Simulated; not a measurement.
# V_O (site 1) in PdSO4 (C2/c), charge 0, part 2 of 2

How does the lattice of PdSO4 (C2/c) respond to V_O (site 1) at charge 0, and which states lie at the filling edge? The model is a cell of 48 host atoms with 1 O taken out.

Plane-wave PAW DFT, LDA; relaxation and single points of a defect supercell.

So far: The structure; Geometry, LDA.

**3. Single point on the relaxed structure**

Level of this step: plane-wave PAW DFT, LDA; single point of a neutral defect supercell on the structure relaxed with LDA.

The relaxed structure is kept and the sampling changed to a 2×2×2 shifted mesh. This run also reports how far each state near the gap is spread.

The sampling is now a 2×2×2 shifted mesh.

Contents of q0.point/input.yaml:

```yaml
crystal:
  checkpoint: "../q0.relax.run"
  host: checkpoint
basis:
  ecutwfc: 420
  xc_grid: 2
hamiltonian:
  xc: lda
kpoints:
  mp_grid: { grid: [2, 2, 2], shift: [0.5, 0.5, 0.5] }
scf:
  occupations: { method: fermi_dirac, width: 0.01 }
  max_iter: 80
output:
  forces: true
  eigenvalues: true
  charged_corrections:
    epsilon: [[4.16, 0.0, -0.48], [0.0, 4.15, 0.0], [-0.48, 0.0, 4.56]]
    static_epsilon: [[5.67, 0.0, -0.63], [0.0, 5.51, 0.0], [-0.63, 0.0, 6.21]]
    defect_position: [0.643647, 0.451239, 0.564137]
  eigenstates: { localisation: true }
  populations: true
  band_densities: [{ bands: [v1, v1] }, { bands: [c1, c1] }]
  write_density: true
  write_potential: true
  volumetric_format: npy
checkpoint:
  write: "../q0.point.run"
  compress: false
  write_wavefunctions: false
  write_every: 100000
```

On the command line:

```bash
dft run input.yaml --threads 4 --pin off --max-ram 6594MiB --backend cpu --events-out ev --progress --plain --runs-dir out
```

Numbers of over 12 decimals in the logs are rounded to 6 here.

The program printed:

```text
[...]
crystal.checkpoint: the structure is that of <dir>, a `relax` run, at its step 10: its result, under lda at a charge of 0 e; 47 atoms read, 0 with a starting moment; no density is read with it (checkpoint.read); crystal.structure_sha256 for this input is
[...]
Crystal: 47 atoms, lattice volume = 652.677 Å³
Basis set: ecut = 420 eV, 12737 PW (Γ), exchange–correlation on 144×128×128 points (8 copies of the dense FFT grid, shifted against one another)
Bands: 236, of which v1, the nominal top of the filled ones, is band 189 counted from 1 (188 counted from 0)
Symmetry: 1 space group operations
[...]
k-points: 4 of 8 (time reversal used)
[...]
SCF iter   1: F=—  HF=-78892.512154 eV  |F-HF|=—  |Δ(HF+E_count)|=         —  Δρ=1.49e-2  dr2=1.05e0  ethr=1.77e-3  ⟨swp⟩=6.0  Hψ=3887  notcnv=0  defer=102
[...]
SCF iter  11: F=-78892.181392 eV  HF=-78892.181392 eV  |F-HF|=2.38e-8  |Δ(HF+E_count)|=   4.87e-8  Δρ=2.53e-6  dr2=4.01e-8  ethr=2.65e-11  ⟨swp⟩=15.2  Hψ=6885  notcnv=0
SCF 1 converged in 11 iterations: F = -78892.181392 eV  dr2 = 4.01e-8
[...]
SCF converged after 11 iterations
Free energy (F): -78892.181392 eV
[...]
Internal energy: -78892.181392 eV  (E = F + TS)
E sigma→0 (E₀):  -78892.181392 eV
Fermi energy:    5.752256 eV
[...]
--- Forces (eV/Å), atoms counted from 1 ---
  atom   1  Pd     0.00521547    -0.00193299     0.00394290
  atom   2  Pd    -0.01168468    -0.02605193    -0.01689731
  [... 5 atoms left out ...]
  atom   8  Pd     0.04605089    -0.09213114     0.13726942
  [... 2 atoms left out ...]
  atom  11  S      0.02804677    -0.06922854    -0.06263913
  [... 2 atoms left out ...]
  atom  14  S      0.06526210     0.15509677    -0.02143736
  [... 4 atoms left out ...]
  atom  19  O     -0.03364404    -0.11038754    -0.04230508
  atom  20  O      0.14110458     0.09163437    -0.01707224
  [... 2 atoms left out ...]
  atom  23  O     -0.08728147     0.05151585    -0.02654731
  [... 2 atoms left out ...]
  atom  26  O     -0.08936370    -0.06485143    -0.05577480
  [... 3 atoms left out ...]
  atom  30  O      0.03780818    -0.03766124     0.00598506
  [... 6 atoms left out ...]
  atom  37  O     -0.01687095    -0.03485554    -0.00656277
  [... 5 atoms left out ...]
  atom  43  O     -0.04587899     0.02602278     0.04959723
  [... 4 atoms left out ...]
  max |Σ_I F_I| component: 1.86e-5 eV/Å
--- Band table (eV) ---
[...]
[... further k-points left out ...]
--- Löwdin populations: 47 sites ---
  site symbol       q [e]
     0     Pd     16.7274
     1     Pd     16.7085
  [... 5 atoms left out ...]
     7     Pd     16.8527
  [... 2 atoms left out ...]
    10      S      4.1889
  [... 2 atoms left out ...]
    13      S      3.5159
  [... 4 atoms left out ...]
    18      O      6.7462
    19      O      6.7680
  [... 2 atoms left out ...]
    22      O      6.7479
  [... 2 atoms left out ...]
    25      O      6.7656
  [... 3 atoms left out ...]
    29      O      6.7587
  [... 6 atoms left out ...]
    36      O      6.7275
  [... 5 atoms left out ...]
    42      O      6.7279
  [... 4 atoms left out ...]
  spilling = 0.016171 (of n_electrons = 378.000000)
--- Band densities, each state counted as filled ---
  window                                       electrons  max residual (eV)  cut levels
  bands: [v1, v1]                               2.000000             2.1e-9           0
  bands: [c1, c1]                               2.000000             8.0e-5           0
```

Elapsed: 40 s, on 4 threads of Arm Neoverse V2, shared host; peak memory 2.8 GiB.

The column dr2 measures how far the density is from self-consistency, as an energy; F and HF (Harris–Foulkes) agree once it is small.

Under LDA at a 2×2×2 shifted mesh the largest force component on this structure is 0.17 eV/Å, so it isn't at rest in these settings.

States next to the filling edge at the first k-point, on the run's own zero (eigenstates.tsv). The participation number counts the atoms that a state is spread over, of 47; bands count from 0.

| spin | band | energy (eV) | occupation | participation | largest share on | share |
| --- | --- | --- | --- | --- | --- | --- |
| both | 183 | 4.914 | 2.00 | 9.8 | Pd1 | 0.16 |
| both | 184 | 5.016 | 2.00 | 10.4 | Pd2 | 0.21 |
| both | 185 | 5.042 | 2.00 | 8.7 | Pd4 | 0.23 |
| both | 186 | 5.058 | 2.00 | 10.3 | Pd2 | 0.17 |
| both | 187 | 5.139 | 2.00 | 8.6 | Pd3 | 0.26 |
| both | 188 | 5.229 | 2.00 | 13.9 | Pd3 | 0.14 |
| both | 189 | 6.292 | 0.00 | 7.9 | Pd8 | 0.31 |
| both | 190 | 6.667 | 0.00 | 16.2 | Pd6 | 0.13 |
| both | 191 | 6.766 | 0.00 | 11.7 | Pd1 | 0.23 |
| both | 192 | 6.854 | 0.00 | 12.1 | Pd7 | 0.19 |
| both | 193 | 6.967 | 0.00 | 11.9 | Pd6 | 0.23 |

Under LDA at the first k-point of a 2×2×2 shifted mesh, the highest filled state is spread over 14 of 47 atoms, and the lowest empty one, 1.06 eV above it, is spread over 8 of 47 atoms.

Löwdin populations of the atoms near the centre, and their excess over far atoms of the same element, which can also hold differences between inequivalent host sites (the log counts sites from 0):

| atom | distance from the centre (Å) | electrons | excess |
| --- | --- | --- | --- |
| S11 | 1.21 | 4.189 | 0.670 |
| Pd8 | 1.68 | 16.853 | 0.140 |
| O19 | 1.90 | 6.746 | -0.002 |
| O43 | 2.23 | 6.728 | -0.020 |
| O23 | 2.45 | 6.748 | 0.000 |
| O26 | 2.68 | 6.766 | 0.018 |
| O20 | 2.71 | 6.768 | 0.020 |
| O37 | 3.08 | 6.728 | -0.021 |

Smooth density of the highest filled band in the ac plane at fractional y = 0.442, through the centre, with atoms of Pd and S and O within 0.45 Å of it.

Values in units of 1e-2 Å⁻³, 13 rows by 16 columns, each cell a mean:
```
0.2 0.1 0.0 0.0 0.0 0.0 0.0 0.0 0.0 0.0 0.0 0.0 0.0 0.0 0.0 0.0
1.9 1.4 0.3 0.0 0.0 0.0 0.0 0.0 0.1 0.0 0.0 0.0 0.0 0.0 0.0 0.3
4.7 2.4 0.5 0.1 0.1 0.1 0.0 0.1 1.9 1.4 0.1 0.1 0.1 0.0 0.2 0.5
3.9 3.8 0.1 0.0 0.2 1.0 0.5 0.1 2.5 3.8 0.4 0.0 0.0 0.0 0.2 1.2
0.2 0.1 0.3 0.2 0.0 0.1 0.5 0.1 0.1 0.1 0.1 0.1 0.0 0.0 0.1 0.2
0.0 0.0 0.9 0.8 0.1 0.0 0.0 0.0 0.0 0.0 0.2 0.2 0.0 0.0 0.0 0.0
0.0 0.0 0.1 0.2 0.0 0.0 0.1 0.1 0.0 0.0 0.1 0.1 0.0 0.1 0.1 0.0
0.2 0.1 0.1 0.0 0.0 0.0 0.0 0.0 0.0 0.1 0.3 0.7 0.1 0.0 0.0 0.2
3.2 0.9 0.2 0.0 0.0 0.0 0.1 0.7 1.7 0.6 0.3 2.3 0.6 0.0 0.2 2.0
1.6 0.5 0.2 0.0 0.2 0.4 0.2 1.3 8.9 4.1 0.3 0.1 0.1 0.1 0.7 3.4
0.4 0.1 0.2 0.1 0.1 1.3 1.6 0.6 3.6 0.6 0.1 0.0 0.0 0.0 0.2 0.8
0.0 0.0 0.8 0.3 0.0 0.1 0.2 0.0 0.1 0.5 1.0 0.6 0.0 0.0 0.0 0.1
0.0 0.0 0.2 0.2 0.0 0.0 0.0 0.0 0.0 0.4 1.1 1.0 0.1 0.0 0.0 0.0
```
Columns run along a (9.7 Å), rows up along c (9.5 Å). Atoms in or near the plane, at fractional coordinates: Pd at (0.99, 0.26), Pd at (0.01, 0.75), Pd at (0.50, 0.25), S at (0.33, 0.07), S at (0.34, 0.58), O at (0.66, 0.35), O at (0.34, 0.19), O at (0.36, 0.70), O at (0.17, 0.10), O at (0.18, 0.61), O at (0.66, 0.07).

Smooth density of the lowest empty band in the ac plane at fractional y = 0.442, through the centre, with atoms of Pd and S and O within 0.45 Å of it.

Values in Å⁻³, 13 rows by 16 columns, each cell a mean:
```
0.00 0.00 0.00 0.00 0.00 0.00 0.01 0.00 0.00 0.00 0.00 0.00 0.00 0.00 0.00 0.00
0.00 0.00 0.00 0.00 0.00 0.00 0.00 0.01 0.01 0.00 0.00 0.00 0.00 0.00 0.00 0.00
0.04 0.00 0.00 0.00 0.00 0.00 0.00 0.02 0.08 0.02 0.01 0.01 0.00 0.00 0.00 0.00
0.01 0.00 0.00 0.00 0.02 0.06 0.09 0.04 0.09 0.03 0.01 0.00 0.00 0.00 0.00 0.00
0.00 0.00 0.01 0.01 0.01 0.02 0.05 0.01 0.01 0.05 0.02 0.00 0.00 0.00 0.00 0.00
0.00 0.00 0.01 0.00 0.00 0.00 0.00 0.00 0.00 0.00 0.00 0.01 0.00 0.00 0.00 0.00
0.00 0.00 0.00 0.00 0.00 0.00 0.00 0.00 0.00 0.00 0.00 0.01 0.00 0.00 0.00 0.00
0.00 0.00 0.00 0.00 0.00 0.00 0.00 0.00 0.00 0.00 0.02 0.01 0.00 0.00 0.00 0.00
0.12 0.00 0.00 0.00 0.00 0.00 0.00 0.00 0.01 0.01 0.01 0.00 0.00 0.00 0.00 0.03
0.16 0.04 0.00 0.00 0.00 0.01 0.00 0.00 0.00 0.01 0.00 0.00 0.00 0.00 0.00 0.04
0.02 0.03 0.01 0.01 0.00 0.01 0.00 0.00 0.00 0.00 0.00 0.00 0.00 0.00 0.00 0.00
0.00 0.01 0.08 0.03 0.00 0.00 0.00 0.00 0.00 0.00 0.00 0.00 0.00 0.00 0.00 0.00
0.00 0.00 0.00 0.02 0.01 0.00 0.00 0.00 0.00 0.00 0.00 0.00 0.00 0.00 0.00 0.00
```
Columns run along a (9.7 Å), rows up along c (9.5 Å). Atoms in or near the plane, at fractional coordinates: Pd at (0.99, 0.26), Pd at (0.01, 0.75), Pd at (0.50, 0.25), S at (0.33, 0.07), S at (0.34, 0.58), O at (0.66, 0.35), O at (0.34, 0.19), O at (0.36, 0.70), O at (0.17, 0.10), O at (0.18, 0.61), O at (0.66, 0.07).

Valence density in the ac plane at fractional y = 0.442, through the centre, with atoms of Pd and S and O within 0.45 Å of it. It is the smooth field of the valence electrons, not physical close to the nuclei.

Values in units of 1e0 e/Å³, 13 rows by 16 columns, each cell a mean:
```
0.1 0.0 0.1 0.1 0.2 0.6 0.8 0.4 0.1 0.1 0.3 0.5 0.3 0.1 0.1 0.1
0.9 0.3 0.0 0.0 0.0 0.1 0.3 0.3 0.2 0.1 0.2 0.5 0.3 0.1 0.2 0.6
6.8 2.8 0.2 0.1 0.3 0.7 0.4 0.8 3.0 1.9 0.4 0.7 0.5 0.1 0.2 2.5
4.1 2.5 0.5 0.2 0.8 4.8 3.6 1.0 5.0 5.1 0.8 0.2 0.2 0.1 0.1 0.9
0.2 0.7 2.5 1.5 0.9 2.4 2.4 0.5 0.6 1.0 0.4 0.1 0.0 0.0 0.0 0.1
0.0 0.4 2.7 2.7 1.2 0.9 0.8 0.2 0.1 0.2 0.3 0.2 0.1 0.1 0.1 0.0
0.0 0.0 0.2 0.3 0.5 1.0 1.0 0.3 0.1 0.1 0.3 0.4 0.2 0.3 0.2 0.1
0.2 0.1 0.0 0.0 0.1 0.2 0.5 0.3 0.2 0.4 1.7 1.5 0.3 0.2 0.2 0.3
3.7 0.8 0.1 0.0 0.1 0.2 0.3 1.7 3.3 1.0 1.8 2.4 0.4 0.1 0.3 2.5
7.1 2.3 0.2 0.1 0.8 2.5 1.1 2.8 8.5 3.8 0.4 0.3 0.1 0.0 0.2 2.8
0.9 0.8 1.0 0.5 1.0 4.2 2.7 0.6 1.5 1.2 0.5 0.1 0.0 0.0 0.0 0.3
0.1 0.9 4.9 3.3 1.2 1.3 1.0 0.2 0.2 1.4 4.2 1.6 0.1 0.0 0.0 0.0
0.0 0.2 1.7 1.9 1.0 0.9 0.9 0.2 0.1 0.8 3.9 2.5 0.3 0.1 0.0 0.0
```
Columns run along a (9.7 Å), rows up along c (9.5 Å). Atoms in or near the plane, at fractional coordinates: Pd at (0.99, 0.26), Pd at (0.01, 0.75), Pd at (0.50, 0.25), S at (0.33, 0.07), S at (0.34, 0.58), O at (0.66, 0.35), O at (0.34, 0.19), O at (0.36, 0.70), O at (0.17, 0.10), O at (0.18, 0.61), O at (0.66, 0.07).

**4. A run that was set up wrongly**

The same state is set up once more, with less care.

Contents of q0.try1/input.yaml:

```yaml
crystal:
  lattice:
    - [-1.42657716, 6.12807884, 7.33403618]
    - [5.839451, 0.0, 7.30859539]
    - [7.26602816, 6.12807884, -0.02544079]
  atoms:
    - { symbol: Pd, position: [-0.00817206, 0.50100672, 0.26144229] }
    - { symbol: Pd, position: [0.00616028, 0.50000618, 0.75404137] }
[... 4 atom lines left out ...]
    - { symbol: Pd, position: [0.50441416, 0.49539843, 0.25025292] }
    - { symbol: Pd, position: [0.52493586, 0.50706439, 0.716211] }
[... 2 atom lines left out ...]
    - { symbol: S, position: [0.64823836, 0.57722702, 0.45716115] }
[... 2 atom lines left out ...]
    - { symbol: S, position: [0.33968777, 0.41031166, 0.57696366] }
[... 4 atom lines left out ...]
    - { symbol: O, position: [0.66136177, 0.49519874, 0.34742976] }
    - { symbol: O, position: [0.6848487, 0.54037445, 0.77607822] }
    - { symbol: O, position: [0.02540186, 0.25663435, 0.4197269] }
[... 1 atom line left out ...]
    - { symbol: O, position: [0.52062968, 0.7676708, 0.41386081] }
[... 2 atom lines left out ...]
    - { symbol: O, position: [0.35692388, 0.45194313, 0.70106962] }
[... 3 atom lines left out ...]
    - { symbol: O, position: [0.4695955, 0.23721378, 0.57135195] }
[... 6 atom lines left out ...]
    - { symbol: O, position: [0.34494913, 0.55618947, 0.41885259] }
[... 5 atom lines left out ...]
    - { symbol: O, position: [0.81219574, 0.57136903, 0.43152332] }
[... 3 atom lines left out ...]
    - { symbol: O, position: [0.65670853, 0.43941695, 0.06848977] }
  host:
    repeats: [1, 1, 1]
    atoms:
      - { symbol: Pd, position: [0.0, 0.5, 0.25] }
      - { symbol: Pd, position: [0.0, 0.5, 0.75] }
      # ... 46 more atoms of the perfect host
basis:
  ecutwfc: 420
  xc_grid: 2
hamiltonian:
  xc: lda
kpoints:
  mp_grid: { grid: [1, 1, 1] }
scf:
  occupations: { method: methfessel_paxton, width: 2.0 }
  max_iter: 100
output:
  forces: true
  eigenvalues: true
  charged_corrections:
    epsilon: [[4.16, 0.0, -0.48], [0.0, 4.15, 0.0], [-0.48, 0.0, 4.56]]
    static_epsilon: [[5.67, 0.0, -0.63], [0.0, 5.51, 0.0], [-0.63, 0.0, 6.21]]
    defect_position: [0.643647, 0.451239, 0.564137]
```

The program printed:

```text
[...]
band count auto-derived: 302 (N_el = 378.0; filled up to band 189; 236 by the electrons, moments and atoms)
[...]
Crystal: 47 atoms, lattice volume = 652.677 Å³
Basis set: ecut = 420 eV, 12737 PW (Γ), exchange–correlation on 144×128×128 points (8 copies of the dense FFT grid, shifted against one another)
Bands: 302, of which v1, the nominal top of the filled ones, is band 189 counted from 1 (188 counted from 0)
Symmetry: 1 space group operations
[...]
k-points: 1
[...]
SCF iter   1: F=—  HF=-78889.315681 eV  |F-HF|=—  |Δ(HF+E_count)|=         —  Δρ=2.74e-2  dr2=2.28e0  ethr=1.77e-3  ⟨swp⟩=6.0  Hψ=1383  notcnv=0
[...]
SCF iter   9: F=-78888.568716 eV  HF=-78888.568716 eV  |F-HF|=9.20e-9  |Δ(HF+E_count)|=   1.04e-8  S|Δr|=    0.00e0  Δρ=1.16e-6  dr2=1.05e-8  ethr=2.65e-11  ⟨swp⟩=3.0  Hψ=670  notcnv=0
SCF 1 converged in 9 iterations: F = -78888.568716 eV  dr2 = 1.05e-8
[...]
SCF converged after 9 iterations
Stability not checked: this state was not tested for a lower state beside it, because cold or Methfessel-Paxton smearing, or corrected tetrahedra, fill the levels in a way that the test cannot read (fill_not_monotonic; see scf.lower_state_search)
Free energy (F): -78888.568716 eV
[...]
Internal energy: -78892.102447 eV  (E = F + TS)
E sigma→0 (E₀):  -78889.452148 eV
Entropy (-TS):   3.533731 eV (75.186 meV/atom)
Fermi energy:    5.799059 eV
Step filling:    the computed levels leave a gap of 1.2752 eV = 0.6 smearing widths at the electron count; [...]
[...]
--- Forces (eV/Å), atoms counted from 1 ---
  atom   1  Pd     0.09144009    -0.04209956     0.03233110
  atom   2  Pd     0.04829178    -0.01863530    -0.04274215
  [... 5 atoms left out ...]
  atom   8  Pd    -0.20609506    -0.00898968     0.01461133
  [... 2 atoms left out ...]
  atom  11  S     -0.10389487     0.51373420     0.15082889
  [... 2 atoms left out ...]
  atom  14  S      0.26258503     0.02140137     0.06013163
  [... 4 atoms left out ...]
  atom  19  O     -0.17576339    -0.24051997    -0.03757984
  atom  20  O      0.23505245     0.18288157     0.10401858
  [... 2 atoms left out ...]
  atom  23  O      0.01982303    -0.21990902     0.01964732
  [... 2 atoms left out ...]
  atom  26  O     -0.18775370    -0.12524383    -0.27432171
  [... 3 atoms left out ...]
  atom  30  O      0.03160898    -0.05291830     0.11692936
  [... 6 atoms left out ...]
  atom  37  O      0.20931093    -0.05359023    -0.07974844
  [... 5 atoms left out ...]
  atom  43  O      0.17373252    -0.08336298    -0.07642303
  [... 4 atoms left out ...]
  max |Σ_I F_I| component: 4.62e-6 eV/Å
--- Band table (eV) ---
[...]
```

The job ended after 5.9 s (4 threads; peak memory 0.84 GiB).

The run finished. A setting was moved off its sound value on purpose, so it serves as a test and not as the result.

The fault put into the input: a smearing of electronvolts.

What was changed: scf.occupations = {"method": "methfessel_paxton", "width": 2.0} (was {"method": "fixed"}).

Its energy stands 3.803 eV above that of the sound run, in free energy, which holds the smearing's entropy term.

From the caveats of place-levels on the LDA run of this state at a 2×2×2 shifted mesh, each cut to its opening words:

- charge 0: its displacements don't fall off away from the defect: farther atoms stand 0.09 Å off the host's places

**5. Summary of results**

| Quantity | Value |
| --- | --- |
| charge | 0 |
| total moment | none, the run has no spin polarisation |
| energy gained in the first finished relaxation of this state as set up | 3.82 eV, from the randomly displaced start |
| largest displacement from the ideal sites | 0.58 Å |
| atoms nearest to the centre | S 1.21, Pd 1.68, O 1.90, O 2.23, O 2.45, O 2.68, O 2.71 Å |
| highest filled state at the first k-point | spread over 14 of 47 atoms |
| lowest empty state at the first k-point | 1.06 eV above it, spread over 8 of 47 atoms |

**Reading.** At charge 0 the cell relaxes by 3.82 eV from its start (a figure that depends in part on that start) in its first finished relaxation; after the last one (LDA) atoms stand up to 0.58 Å from the ideal sites; at the first k-point the highest filled state is spread over 14 of 47 atoms and the lowest empty one lies 1.06 eV above it. place-levels (LDA) holds charge 0 at 0 μB, and puts (+1/0) at 0.00 eV (with band filling) and (0/−1) at 1.25 eV (with band filling) above the valence top, with a gap of 1.25 eV. The energy fell by 3.816 eV from the randomly displaced start; against the sites as typed, O19 ends farthest off, by 0.58 Å, once the mean shift is taken out. Keep in mind: LDA makes the gap too small and tends to spread out bound carriers; spin–orbit coupling, which can matter with heavy atoms, is left out; force components of up to 0.17 eV/Å remain in a run at the final settings.

[Logs are printed without paths, hosts, clocks, repeated set-up lines and the standing remarks that a program may print on its own settings, such as how far it seeks lower states.]

[Hosts, paths, dates, database ids (printed as entryN), source tags and the programs' standing remarks are cut or masked in the printed files.]

[A defect's name tells the site on which it was built; relaxed atoms can leave that site.]

[For some hosts the program warned that the k-mesh of the response run may be too coarse for force constants and the static dielectric constant; such warnings are not shown here.]
